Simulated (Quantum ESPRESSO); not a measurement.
# FeGe2: parallel and opposed starts

A self-consistent run ends on one state, which hangs on the start. Several orders of FeGe2 are started in Quantum ESPRESSO and their energies compared.

Method: PBE; plane waves with GBRV 1.5 PBE potentials, no spin-orbit coupling, in Quantum ESPRESSO 7.5.

**Measured values to reproduce.**

For FeGe2, tetragonal Al2Cu type (bulk crystal), “Frustration-induced diffusive scattering anomaly and dimension change in rm FeGe2” (2021, arxiv:2108.06882) quotes earlier work: moment (ordered moment per Fe atom, in the basal plane) 1.2 μB [literature value quoted in the introduction; measurement temperature not given, exact …].

This is a report of a sequence of runs, with most program output left out.

### Step 1. Set-up

The structure is tetragonal, space group I4/mcm (No. 140). The conventional cell has a = 5.919 Å, b = 5.919 Å, c = 4.903 Å, α = 90.00°, β = 90.00°, γ = 90.00°. Nearest to Fe lie 2 Fe at 2.45 Å and 8 Ge at 2.55 Å. Nearest to Ge lie 4 Fe at 2.55 Å and 1 Ge at 2.59 Å. Farther neighbours are not listed.

The cell comes from Materials Project 2023-11-01, a database of computed structures, and need not be the stable phase.

### Step 2. Run 1 (ferro ++)

The signs are those of the starting moments on the seeded atoms, the atoms that are given a moment.

Contents of pw.in:

```
&CONTROL
  calculation = 'scf'
  prefix = 'pwscf'
  outdir = './tmp'
  pseudo_dir = './pseudo'
  disk_io = 'nowf'
/
&SYSTEM
  ibrav = 0
  celldm(1) = 8
  nat = 6
  ntyp = 2
  ecutwfc = 40
  ecutrho = 280
  nbnd = 59
  occupations = 'smearing'
  smearing = 'fd'
  degauss = 0.00367493
  nspin = 2
  starting_magnetization(1) = 0.175
  starting_magnetization(2) = 0
/
&ELECTRONS
  conv_thr = 1.2d-08
  electron_maxstep = 150
  mixing_beta = 0.3
/
ATOMIC_SPECIES
Fe     55.8450 fe_pbe_v1.5.uspp.F.UPF
Ge     72.6300 ge_pbe_v1.4.uspp.F.UPF
CELL_PARAMETERS alat
  -0.6990939194428    0.6990939194428    0.5790600387479
   0.6990939194428   -0.6990939194428    0.5790600387479
   0.6990939194428    0.6990939194428   -0.5790600387479
ATOMIC_POSITIONS crystal
Fe      0.7500000000    0.7500000000    0.0000000000
Fe      0.2500000000    0.2500000000    0.0000000000
Ge      0.1548926100    0.6548926100    0.8097852200
Ge      0.3451073900    0.1548926100    0.5000000000
Ge      0.6548926100    0.8451073900    0.5000000000
Ge      0.8451073900    0.3451073900    0.1902147800
K_POINTS automatic
8 8 8 0 0 0
```

On the command line:

```
> OMP_NUM_THREADS=1 mpirun -n 8 pw.x -nk 8 -in pw.in > pw.out
```

Run time: 5.8 min. Hardware: 8 MPI ranks of Intel Xeon at 2.50GHz (Skylake/Cascade Lake), shared host; peak memory 1.1 GiB.

Spin moment in the atom's sphere by atom:

```tsv
atom	spin moment in the atom's sphere (μB)
Fe1	1.39
Fe2	1.39
Ge3	-0.05
Ge4	-0.05
Ge5	-0.05
Ge6	-0.05
```

Numbers from this step:

- smearing term TS: 0.02500 eV
- magnetization: 2.486 μB
- absolute magnetization: 3.194 μB
- final state: ferromagnetic

### Step 3. Run 2, typed as antiferro +−

pw.in, as its differences from that of step 2:

```diff
@@ -11,6 +11,6 @@
   nat = 6
-  ntyp = 2
+  ntyp = 3
   ecutwfc = 40
   ecutrho = 280
-  nbnd = 59
+  nbnd = 56
   occupations = 'smearing'
@@ -20,3 +20,4 @@
   starting_magnetization(1) = 0.175
-  starting_magnetization(2) = 0
+  starting_magnetization(2) = -0.175
+  starting_magnetization(3) = 0
 /
@@ -28,3 +29,4 @@
 ATOMIC_SPECIES
-Fe     55.8450 fe_pbe_v1.5.uspp.F.UPF
+Fe1    55.8450 fe_pbe_v1.5.uspp.F.UPF
+Fe2    55.8450 fe_pbe_v1.5.uspp.F.UPF
 Ge     72.6300 ge_pbe_v1.4.uspp.F.UPF
@@ -35,4 +37,4 @@
 ATOMIC_POSITIONS crystal
-Fe      0.7500000000    0.7500000000    0.0000000000
-Fe      0.2500000000    0.2500000000    0.0000000000
+Fe1     0.7500000000    0.7500000000    0.0000000000
+Fe2     0.2500000000    0.2500000000    0.0000000000
 Ge      0.1548926100    0.6548926100    0.8097852200
```

Wall time 6 min (8 MPI ranks); peak memory 1.1 GiB.

Spin moment in the atom's sphere by atom:

```tsv
atom	spin moment in the atom's sphere (μB)
Fe1	1.17
Fe2	-1.17
Ge3	0.00
Ge4	0.00
Ge5	0.00
Ge6	0.00
```

Numbers from this step:

```
smearing term TS       : 0.04678 eV
magnetization          : 0 μB
absolute magnetization : 2.779 μB
final state            : antiferromagnetic
```

### Step 4. Start 3: antiferro q=(1/2,1/2,1/2) +−+−

The cell is doubled to 12 atoms to hold this order. The wavevector q is in fractions of the reciprocal vectors of the crystal's primitive cell, as the cells of these inputs are built from it; moments change sign between cells as cos(2π q·R).

Contents of pw.in:

```
&CONTROL
  calculation = 'scf'
  prefix = 'pwscf'
  outdir = './tmp'
  pseudo_dir = './pseudo'
  disk_io = 'nowf'
/
&SYSTEM
  ibrav = 0
  celldm(1) = 8
  nat = 12
  ntyp = 3
  ecutwfc = 40
  ecutrho = 280
  nbnd = 107
  occupations = 'smearing'
  smearing = 'fd'
  degauss = 0.00367493
  nspin = 2
  starting_magnetization(1) = 0.175
  starting_magnetization(2) = -0.175
  starting_magnetization(3) = 0
/
&ELECTRONS
  conv_thr = 2.4d-08
  electron_maxstep = 150
  mixing_beta = 0.3
/
ATOMIC_SPECIES
Fe1    55.8450 fe_pbe_v1.5.uspp.F.UPF
Fe2    55.8450 fe_pbe_v1.5.uspp.F.UPF
Ge     72.6300 ge_pbe_v1.4.uspp.F.UPF
CELL_PARAMETERS alat
  -1.3981878388856    1.3981878388856    1.1581200774958
   0.0000000000000    0.0000000000000    1.1581200774958
   0.0000000000000    1.3981878388856    0.0000000000000
ATOMIC_POSITIONS crystal
Fe1     0.0000000000    0.7500000000    0.0000000000
Fe2     0.5000000000    0.7500000000    0.0000000000
Fe1     0.0000000000    0.2500000000    0.0000000000
Fe2     0.5000000000    0.2500000000    0.0000000000
Ge      0.3451073900    0.6548926100    0.8097852200
Ge      0.8451073900    0.6548926100    0.8097852200
Ge      0.8451073900    0.1548926100    0.5000000000
Ge      0.3451073900    0.1548926100    0.5000000000
Ge      0.6548926100    0.8451073900    0.5000000000
Ge      0.1548926100    0.8451073900    0.5000000000
Ge      0.1548926100    0.3451073900    0.1902147800
Ge      0.6548926100    0.3451073900    0.1902147800
K_POINTS automatic
4 8 8 0 0 0
```

Elapsed: 13 min, on 8 MPI ranks; peak memory 2.2 GiB; 80 min of CPU time.

Spin moment in the atom's sphere by atom:

```tsv
atom	spin moment in the atom's sphere (μB)
Fe1	1.58
Fe2	-1.58
Fe3	1.58
Fe4	-1.58
Ge5	0.00
Ge6	0.00
Ge7	0.00
Ge8	0.00
Ge9	0.00
Ge10	0.00
Ge11	0.00
Ge12	0.00
```

Read from the output:

```yaml
smearing_term_ts: 0.02842 eV
magnetization: 0 μB
absolute_magnetization: 7.051 μB
final_state: antiferromagnetic
```

### Step 5. Run 4, typed as antiferro q=(0,0,1/2) +−+−

This order needs a doubled cell of 12 atoms.

Contents of pw.in:

```
&CONTROL
  calculation = 'scf'
  prefix = 'pwscf'
  outdir = './tmp'
  pseudo_dir = './pseudo'
  disk_io = 'nowf'
/
&SYSTEM
  ibrav = 0
  celldm(1) = 8
  nat = 12
  ntyp = 3
  ecutwfc = 40
  ecutrho = 280
  nbnd = 107
  occupations = 'smearing'
  smearing = 'fd'
  degauss = 0.00367493
  nspin = 2
  starting_magnetization(1) = 0.175
  starting_magnetization(2) = -0.175
  starting_magnetization(3) = 0
/
&ELECTRONS
  conv_thr = 2.4d-08
  electron_maxstep = 150
  mixing_beta = 0.3
/
ATOMIC_SPECIES
Fe1    55.8450 fe_pbe_v1.5.uspp.F.UPF
Fe2    55.8450 fe_pbe_v1.5.uspp.F.UPF
Ge     72.6300 ge_pbe_v1.4.uspp.F.UPF
CELL_PARAMETERS alat
  -0.6990939194428    0.6990939194428    0.5790600387479
   0.6990939194428   -0.6990939194428    0.5790600387479
   1.3981878388856    1.3981878388856   -1.1581200774958
ATOMIC_POSITIONS crystal
Fe1     0.7500000000    0.7500000000    0.0000000000
Fe2     0.7500000000    0.7500000000    0.5000000000
Fe1     0.2500000000    0.2500000000    0.0000000000
Fe2     0.2500000000    0.2500000000    0.5000000000
Ge      0.1548926100    0.6548926100    0.4048926100
Ge      0.1548926100    0.6548926100    0.9048926100
Ge      0.3451073900    0.1548926100    0.2500000000
Ge      0.3451073900    0.1548926100    0.7500000000
Ge      0.6548926100    0.8451073900    0.2500000000
Ge      0.6548926100    0.8451073900    0.7500000000
Ge      0.8451073900    0.3451073900    0.0951073900
Ge      0.8451073900    0.3451073900    0.5951073900
K_POINTS automatic
8 8 4 0 0 0
```

Elapsed: 16 min, on 8 MPI ranks; peak memory 2.4 GiB; 1.7 h of CPU time.

Numbers from this step:

* smearing term TS: 0.03273 eV
* magnetization: 0 μB
* absolute magnetization: 6.678 μB
* final state: antiferromagnetic
* largest moment: 1.489 μB

### Step 6. Run 5 (antiferro q=(1/2,1/2,1/2) +−−+)

The cell is doubled to 12 atoms to hold this order.

Contents of pw.in:

```
&CONTROL
  calculation = 'scf'
  prefix = 'pwscf'
  outdir = './tmp'
  pseudo_dir = './pseudo'
  disk_io = 'nowf'
/
&SYSTEM
  ibrav = 0
  celldm(1) = 8
  nat = 12
  ntyp = 3
  ecutwfc = 40
  ecutrho = 280
  nbnd = 107
  occupations = 'smearing'
  smearing = 'fd'
  degauss = 0.00367493
  nspin = 2
  starting_magnetization(1) = 0.175
  starting_magnetization(2) = -0.175
  starting_magnetization(3) = 0
/
&ELECTRONS
  conv_thr = 2.4d-08
  electron_maxstep = 150
  mixing_beta = 0.3
/
ATOMIC_SPECIES
Fe1    55.8450 fe_pbe_v1.5.uspp.F.UPF
Fe2    55.8450 fe_pbe_v1.5.uspp.F.UPF
Ge     72.6300 ge_pbe_v1.4.uspp.F.UPF
CELL_PARAMETERS alat
  -1.3981878388856    1.3981878388856    1.1581200774958
   0.0000000000000    0.0000000000000    1.1581200774958
   0.0000000000000    1.3981878388856    0.0000000000000
ATOMIC_POSITIONS crystal
Fe1     0.0000000000    0.7500000000    0.0000000000
Fe2     0.5000000000    0.7500000000    0.0000000000
Fe2     0.0000000000    0.2500000000    0.0000000000
Fe1     0.5000000000    0.2500000000    0.0000000000
Ge      0.3451073900    0.6548926100    0.8097852200
Ge      0.8451073900    0.6548926100    0.8097852200
Ge      0.8451073900    0.1548926100    0.5000000000
Ge      0.3451073900    0.1548926100    0.5000000000
Ge      0.6548926100    0.8451073900    0.5000000000
Ge      0.1548926100    0.8451073900    0.5000000000
Ge      0.1548926100    0.3451073900    0.1902147800
Ge      0.6548926100    0.3451073900    0.1902147800
K_POINTS automatic
4 8 8 0 0 0
```

Run time: 16 min. Hardware: 8 MPI ranks; peak memory 2.2 GiB; 1.9 h of CPU time.

Read from the output:

* smearing term TS: 0.1399 eV
* magnetization: 0 μB
* absolute magnetization: 0 μB
* final state: non-magnetic
* largest moment: 0 μB

### Step 7. Run 6 (no spin polarisation)

Contents of pw.in:

```
&CONTROL
  calculation = 'scf'
  prefix = 'pwscf'
  outdir = './tmp'
  pseudo_dir = './pseudo'
  disk_io = 'nowf'
/
&SYSTEM
  ibrav = 0
  celldm(1) = 8
  nat = 6
  ntyp = 2
  ecutwfc = 40
  ecutrho = 280
  nbnd = 56
  occupations = 'smearing'
  smearing = 'fd'
  degauss = 0.00367493
/
&ELECTRONS
  conv_thr = 1.2d-08
  electron_maxstep = 150
  mixing_beta = 0.3
/
ATOMIC_SPECIES
Fe     55.8450 fe_pbe_v1.5.uspp.F.UPF
Ge     72.6300 ge_pbe_v1.4.uspp.F.UPF
CELL_PARAMETERS alat
  -0.6990939194428    0.6990939194428    0.5790600387479
   0.6990939194428   -0.6990939194428    0.5790600387479
   0.6990939194428    0.6990939194428   -0.5790600387479
ATOMIC_POSITIONS crystal
Fe      0.7500000000    0.7500000000    0.0000000000
Fe      0.2500000000    0.2500000000    0.0000000000
Ge      0.1548926100    0.6548926100    0.8097852200
Ge      0.3451073900    0.1548926100    0.5000000000
Ge      0.6548926100    0.8451073900    0.5000000000
Ge      0.8451073900    0.3451073900    0.1902147800
K_POINTS automatic
8 8 8 0 0 0
```

It took 92 s on 8 MPI ranks; peak memory 0.85 GiB; 11 min of CPU time.

Read from the output:

```yaml
smearing_term_ts: 0.06993 eV
final_state: non-magnetic (no spin polarisation)
```

### Step 8. Ranking

An order is kept where moments of 0.15 μB or more survive with the typed signs; meshes match where a doubled cell samples the same k points as the first cell.

Orders:

```tsv
start	final state	typed order kept	energy over the lowest (meV a seeded atom)	largest site moment (μB)	net moment (μB a cell of the first run)	mesh matched	CPU time (s)
ferro ++	ferromagnetic	yes	30.47	1.395	2.486	yes	2013
antiferro +-	antiferromagnetic	yes	184.9	1.175	0	yes	2103
antiferro q=(1/2,1/2,1/2) +-+-	antiferromagnetic	yes	0	1.576	0	yes	4830
antiferro q=(0,0,1/2) +-+-	antiferromagnetic	yes	5.532	1.489	0	yes	6293
antiferro q=(1/2,1/2,1/2) +--+	non-magnetic	no	207	5.35e-4	0	yes	6729
no spin polarisation	non-magnetic	-	206.8	0	0	yes	631.5
```

### Step 9. Summary of results

```yaml
lowest_state_found: antiferromagnetic (from antiferro q=(1/2,1/2,1/2) +-+-)
largest_site_moment: 1.58 μB
next_state_with_moments: antiferromagnetic, 5.53 meV a seeded atom higher
state_without_moments: 207 meV a seeded atom higher
```

What this shows: 1 start lost its moments. This is the lowest of 6 collinear or spinless starts, no proof of the ground state. A computed site moment is spin alone and hangs on the region that is counted: the program's spheres do not touch and miss the tail of the moment. Measured moments hold any orbital part as well, and belong to the order of the sample, which need not be the order of this run.

Comparison with the measured values:

| quantity | measured | in the sphere |
| --- | --- | --- |
| moment (Fe) (μB) | 1.2 | 1.58 (+31.3 %) |

Measured values from arxiv:2108.06882 (2021).

How well it matches: The moment is off by +31.3 %. No cell relaxation is part of this session.

[Logs and program files are shortened in this print: banners, set-up blocks, solver, clock and traceback lines can be left out without a mark of their own.]

[Logs are printed without paths, hosts, clocks, repeated set-up lines and the standing remarks that a program may print on its own settings, such as how far it seeks lower states.]

[Hosts, paths, dates, database ids (printed as entryN), source tags and the programs' standing remarks are cut or masked in the printed files.]

[Where a cell is said to come from a database of computed structures, the database is the Materials Project.]
